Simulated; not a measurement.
# The ZnS/CdS superlattice along [001]: levels across the interface, part 3 of 3

Aim: core levels and layer-resolved states across the ZnS/CdS superlattice along [001]. Spin–orbit coupling is left out of the bands throughout.

DFT, LDA, plane-wave PAW, scalar-relativistic; PAW set soft_1.

So far, gap on the k-mesh (eV): step 3 (layer-resolved bands, DOS and potential) 1.24.

### 4. An end member: ZnS

System of this step: ZnS. Symmetry: F-43m, No. 216, cubic system. The conventional cell has a = 5.404 Å, b = 5.404 Å, c = 5.404 Å, α = 90.00°, β = 90.00°, γ = 90.00°. Nearest to Zn lie 4 S at 2.34 Å. S has 4 Zn at 2.34 Å nearest. Farther neighbours and most contacts between anions are not listed.

The pure end member fixes one end of the scale.

input.yaml reads:

```yaml
crystal:
  lattice:
    - [3.8212050455, 0.0, 0.0]
    - [0.0, 3.8212050455, 0.0]
    - [0.0, 0.0, 5.404]
  atoms:
    - { symbol: Zn, position: [0.0, 0.0, 0.0] }
    - { symbol: S, position: [0.5, 0.0, 0.25] }
    - { symbol: Zn, position: [0.5, 0.5, 0.5] }
    - { symbol: S, position: [0.0, 0.5, 0.75] }
kpoints:
  mp_grid: { grid: [8, 8, 6] }
scf:
  occupations: { method: fermi_dirac, width: 0.02 }
  n_extra_bands: 8
hamiltonian:
  xc: lda
  pseudopotentials: { kind: paw, paw: { folder: soft_1 }, xc_functional: pbe }
output:
  forces: true
  stress: true
  write_potential: true
  volumetric_format: []
  dos:
    projected: true
    de: 0.05
    e_range: [-30, 12]
    nscf_kmesh: { grid: [12, 12, 8] }
```

Run with:

```sh
$ dft run input.yaml --threads 4 --pin off --max-ram 11264MiB --backend cpu --events-out ev --progress --plain --runs-dir out
```

Numbers of over 12 decimals in the logs are rounded to 6 here.

Output:

```text
[...]
Crystal: 4 atoms, lattice volume = 78.907 Å³
Basis set: ecut = 420 eV, 1523 PW (Γ)
Bands: 26, of which v1, the nominal top of the filled ones, is band 18 counted from 1 (17 counted from 0)
Symmetry: 16 space group operations
[...]
k-points: 60 of 384 (time reversal used)
[...]
SCF iter   1: F=—  HF=-8235.019552 eV  |F-HF|=—  |Δ(HF+E_count)|=         —  Δρ=3.81e-2  dr2=6.72e-1  ethr=3.10e-3  ⟨swp⟩=7.5  Hψ=9066  notcnv=0
[...]
SCF iter   8: F=-8234.815799 eV  HF=-8234.815799 eV  |F-HF|=1.57e-9  |Δ(HF+E_count)|=   6.97e-7  Δρ=1.18e-5  dr2=5.56e-8  ethr=2.78e-10  ⟨swp⟩=15.3  Hψ=13181  notcnv=0
SCF 1 converged in 8 iterations: F = -8234.815799 eV  dr2 = 5.56e-8
[...]
SCF converged after 8 iterations
Free energy (F): -8234.815799 eV
[...]
Internal energy: -8234.815799 eV  (E = F + TS)
E sigma→0 (E₀):  -8234.815799 eV
Fermi energy:    6.428998 eV
[...]
--- Stress (GPa, compression-positive) ---
       -4.553339       0.000000      -0.000000
        0.000000      -4.553339       0.000000
        0.000000       0.000000      -4.557616
  P = ⅓ Tr σ = -4.5548 GPa (-45.548 kbar)
--- Band table (eV; the first three rows and the last of 60) ---
  k-point 0: bands = [... 14 lower, 3.2410, 5.4904, 5.4905, 5.4905, 7.3432, 8.6764, 9.3714, 11.7093, ... 4 higher]
  k-point 1: bands = [... 14 lower, 3.3669, 4.8673, 5.2919, 5.2919, 8.0255, 8.8101, 9.4967, 11.3403, ... 4 higher]
  k-point 2: bands = [... 14 lower, 3.7195, 3.8480, 4.8069, 4.8069, 9.1160, 9.1968, 9.7873, 10.5780, ... 4 higher]
  k-point 59: bands = [... 14 lower, 2.6876, 2.6876, 2.7181, 2.7181, 11.0094, 11.0094, 11.3752, 11.3752, ... 4 higher]
```

The job ended after 5.4 s (4 threads of Intel Xeon Platinum 8488C (Sapphire Rapids), shared host; peak memory 0.48 GiB).

This step gave:

| Quantity | Value |
| --- | --- |
| free energy | -8234.8158 eV |
| Fermi energy | 6.429 eV |
| symmetry operations | 16 |
| pressure | -4.555 GPa |
| gap on the k-mesh | 1.853 eV |
| share of occupied states in no projected shell | 0.0111 of the occupied states in the window |

This run's widths, added to any smearing of the DOS itself: Gaussian 0.2 eV, Lorentzian 0.2 eV plus 0.03 an eV of depth. Table of intensity by binding energy, zero at the valence-band maximum; values in % of the maximum within 13 eV:

```tsv
binding energy (eV)	21.2 eV	100 eV	1486.7 eV	5950 eV	9251.7 eV
-1	0.760	0.207	0.247	0.408	0.393
0	4.36	0.650	0.848	1.46	1.34
1	32.0	3.73	5.19	9.48	8.74
2	33.1	4.04	5.70	11.3	11.1
3	19.3	3.13	4.30	9.29	9.85
4	11.6	3.56	4.69	11.6	13.7
5	15.6	7.36	8.43	15.3	16.5
6	92.8	95.3	95.4	95.9	70.1
7	11.8	11.2	11.3	11.8	8.94
8	2.27	2.09	2.17	2.70	2.35
9	0.981	0.892	1.02	1.82	1.90
10	0.555	0.541	0.802	2.44	2.94
11	-	0.554	1.47	7.18	9.30
12	-	2.96	12.7	73.4	96.7
13	-	0.731	3.17	19.0	25.4
14	-	0.214	0.606	3.11	4.08
```

From the valence-band maximum. Planar mean, electrostatic potential against z:

```tsv
z (Å)	planar mean, electrostatic potential (eV)
0.00	-5.13
0.27	-4.11
0.54	-2.24
0.81	-1.91
0.95	-2.31
1.22	-3.02
1.49	-3.02
1.76	-2.31
2.03	-1.81
2.30	-3.12
2.57	-4.85
2.70	-5.13
2.97	-4.11
3.24	-2.24
3.51	-1.91
3.78	-2.75
4.05	-3.08
4.32	-2.75
4.46	-2.31
4.73	-1.81
5.00	-3.12
5.27	-4.85
```

Recipe: projected DOS times atomic cross section and asymmetry factor (unpolarised light, 45° from the beam), occupied states only, Fermi edge at 300 K, a Lorentzian width of 0.2 eV growing by 0.03 eV per eV of binding energy, and a resolution of 0.2 eV. Curves are cut 10 eV under the photon energy, above any shell that the free atom's threshold puts out of reach, or at the lower edge of the window: 11 eV at 21.2 eV, 14.6 eV at 100 eV, 14.6 eV at 1486.7 eV, 14.6 eV at 5950 eV and 14.6 eV at 9251.7 eV. Matrix elements of the solid and inelastic losses aren't modelled, nor non-dipole terms, which matter above 3 keV.

Share of each shell in the spectrum's area (%), by photon energy:

```tsv
shell	21.2 eV	100 eV	1486.7 eV	5950 eV	9251.7 eV
Zn 4s	0.1	0.2	1.8	10.1	15.2
Zn 3d	47.2	90.9	77.8	41.4	27.5
S 3s	0.0	2.0	11.0	38.1	48.4
S 3p	52.5	6.9	9.3	10.0	8.6
```

### 5. An end member: CdS

System of this step: CdS. The structure is tetragonal, space group I-4m2 (No. 119). Conventional cell: a = 3.821 Å, b = 3.821 Å, c = 6.305 Å, α = 90.00°, β = 90.00°, γ = 90.00°. Nearest to Cd lie 4 S at 2.48 Å. Nearest to S lie 4 Cd at 2.48 Å. Farther neighbours and most contacts between anions are not listed.

The pure end member fixes one end of the scale.

input.yaml, the sections that differ from step 4:

```yaml
crystal:
  lattice:
    - [3.8212050455, 0.0, 0.0]
    - [0.0, 3.8212050455, 0.0]
    - [0.0, 0.0, 6.3049]
  atoms:
    - { symbol: Cd, position: [0.0, 0.0, 0.0] }
    - { symbol: S, position: [0.5, 0.0, 0.25] }
    - { symbol: Cd, position: [0.5, 0.5, 0.5] }
    - { symbol: S, position: [0.0, 0.5, 0.75] }
# kpoints, scf, hamiltonian, output: as in step 4
```

Output:

```text
[...]
Crystal: 4 atoms, lattice volume = 92.062 Å³
Basis set: ecut = 420 eV, 1813 PW (Γ)
Bands: 34, of which v1, the nominal top of the filled ones, is band 26 counted from 1 (25 counted from 0)
Symmetry: 16 space group operations
[...]
k-points: 60 of 384 (time reversal used)
[...]
SCF iter   1: F=—  HF=-17977.411172 eV  |F-HF|=—  |Δ(HF+E_count)|=         —  Δρ=2.38e-2  dr2=4.71e-1  ethr=3.10e-3  ⟨swp⟩=7.3  Hψ=9308  notcnv=0
[...]
SCF iter   8: F=-17977.271410 eV  HF=-17977.271410 eV  |F-HF|=6.15e-10  |Δ(HF+E_count)|=   9.79e-9  Δρ=1.15e-6  dr2=1.65e-9  ethr=9.91e-11  ⟨swp⟩=6.5  Hψ=11926  notcnv=0
SCF 1 converged in 8 iterations: F = -17977.271410 eV  dr2 = 1.65e-9
[...]
SCF converged after 8 iterations
Free energy (F): -17977.271410 eV
[...]
Internal energy: -17977.271410 eV  (E = F + TS)
E sigma→0 (E₀):  -17977.271410 eV
Fermi energy:    8.301897 eV
[...]
--- Stress (GPa, compression-positive) ---
        3.148860       0.000000       0.000000
        0.000000       3.148860      -0.000000
        0.000000      -0.000000      -0.972845
  P = ⅓ Tr σ = 1.7750 GPa (17.750 kbar)
--- Band table (eV; the first three rows and the last of 60) ---
  k-point 0: bands = [... 22 lower, 6.0512, 7.2380, 7.9085, 7.9085, 8.6738, 11.4590, 12.8239, 14.1345, ... 4 higher]
  k-point 1: bands = [... 22 lower, 6.1566, 6.6478, 7.7520, 7.7520, 9.2647, 11.4836, 12.8129, 13.8832, ... 4 higher]
  k-point 2: bands = [... 22 lower, 6.4530, 6.4530, 7.3601, 7.3601, 10.2168, 11.4564, 12.7804, 13.3617, ... 4 higher]
  k-point 59: bands = [... 22 lower, 5.1326, 5.1326, 5.2056, 5.2056, 12.5701, 12.5701, 12.7121, 12.7121, ... 4 higher]
```

Wall time 8 s (4 threads); peak memory 0.55 GiB; 31 s of CPU time.

This step gave:

- free energy: -17977.2714 eV
- Fermi energy: 8.302 eV
- pressure: 1.775 GPa
- gap on the k-mesh: 0.7653 eV
- share of occupied states in no projected shell: 0.0116 of the occupied states in the window

This run's widths, added to any smearing of the DOS itself: Gaussian 0.1 eV, Lorentzian 0.2 eV plus 0.08 an eV of depth. Intensity against binding energy, zero at the valence-band maximum; values in % of the maximum within 13 eV:

```tsv
binding energy (eV)	21.2 eV	150 eV	1486.7 eV	8047.8 eV
-1	0.839	1.20	0.426	0.485
0	3.00	4.52	0.954	1.02
1	20.2	31.2	4.63	4.73
2	24.2	37.7	5.67	6.30
3	13.7	21.5	4.00	5.43
4	10.9	17.5	4.48	8.22
5	8.51	12.6	4.51	7.05
6	8.21	9.07	7.75	8.28
7	38.2	39.7	38.8	40.2
8	92.8	93.1	92.1	92.0
9	15.3	16.0	15.3	15.7
10	4.67	5.90	4.99	5.80
11	2.24	5.32	3.28	5.36
12	-	14.7	6.12	15.2
13	-	11.8	4.75	12.6
14	-	3.29	1.54	3.43
```

From the valence-band maximum. The planar mean, electrostatic potential by z:

```tsv
z (Å)	planar mean, electrostatic potential (eV)
0.00	-3.57
0.14	-3.40
0.28	-2.94
0.56	-1.66
0.70	-1.09
0.84	-0.87
0.98	-1.18
1.12	-1.89
1.40	-2.88
1.54	-2.99
1.68	-2.95
1.82	-2.75
1.96	-2.25
2.10	-1.51
2.38	-0.920
2.52	-1.35
2.66	-1.99
2.80	-2.65
2.94	-3.20
3.22	-3.52
3.36	-3.20
3.50	-2.65
3.64	-1.99
3.78	-1.35
4.06	-0.957
4.20	-1.51
4.34	-2.25
4.48	-2.75
4.62	-2.95
4.76	-2.99
5.04	-2.55
5.18	-1.89
5.32	-1.18
5.46	-0.87
5.60	-1.09
5.88	-2.32
6.02	-2.94
6.16	-3.40
```

Recipe: projected DOS times atomic cross section and asymmetry factor (unpolarised light, 45° from the beam), occupied states only, Fermi edge at 77 K, a Lorentzian width of 0.2 eV growing by 0.08 eV per eV of binding energy, and a resolution of 0.1 eV. Curves are cut 10 eV under the photon energy, above any shell that the free atom's threshold puts out of reach, or at the lower edge of the window: 11.2 eV at 21.2 eV, 14.5 eV at 150 eV, 14.5 eV at 1486.7 eV and 14.5 eV at 8047.8 eV. Matrix elements of the solid and inelastic losses aren't modelled, nor non-dipole terms, which matter above 3 keV.

How the area divides among the shells (%):

```tsv
shell	21.2 eV	150 eV	1486.7 eV	8047.8 eV
Cd 5s	0.0	0.9	0.9	6.2
Cd 4d	68.9	50.3	88.7	74.3
S 3s	0.0	11.6	5.6	15.9
S 3p	30.9	37.0	4.7	3.2
```

### 6. What came out

No offset is given: the bulk runs kept a spacing along [001] that differs by 4.5 % from that of the relaxed layers, so they aren't the layers' strain state. A full set of core levels wasn't obtained in this session. At 21.2 eV the valence spectrum has its highest listed peaks within 10.8 eV at 1.7 eV (S 3p), 4.8 eV (S 3p), 6.6 eV (Zn 3d) and 7.7 eV (Cd 4d). At 1486.7 eV the valence spectrum has its highest listed peaks within 13 eV at 6.6 eV (Zn 3d) and 7.7 eV (Cd 4d). The shell named is the one with most of the intensity, cross sections included, not always the one with most states there. In the main run, from 1486.7 eV towards hard X-rays the S 3s share grows by 21 points, as its cross section falls more slowly with photon energy than those of the shells it gains on. Semilocal functionals put filled localised shells such as Zn 3d too near the top of the filled states. Spin–orbit coupling is left out, which matters for the heavy atoms here.

[Logs are printed without paths, hosts, clocks, repeated set-up lines and the standing remarks that a program may print on its own settings, such as how far it seeks lower states.]

[Hosts, paths, dates, database ids (printed as entryN), source tags and the programs' standing remarks are cut or masked in the printed files.]

[Maps of the electrostatic potential energy from the program leave out the sawtooth potential of an applied field or a dipole correction, so their vacuum need not be flat; work functions include it.]
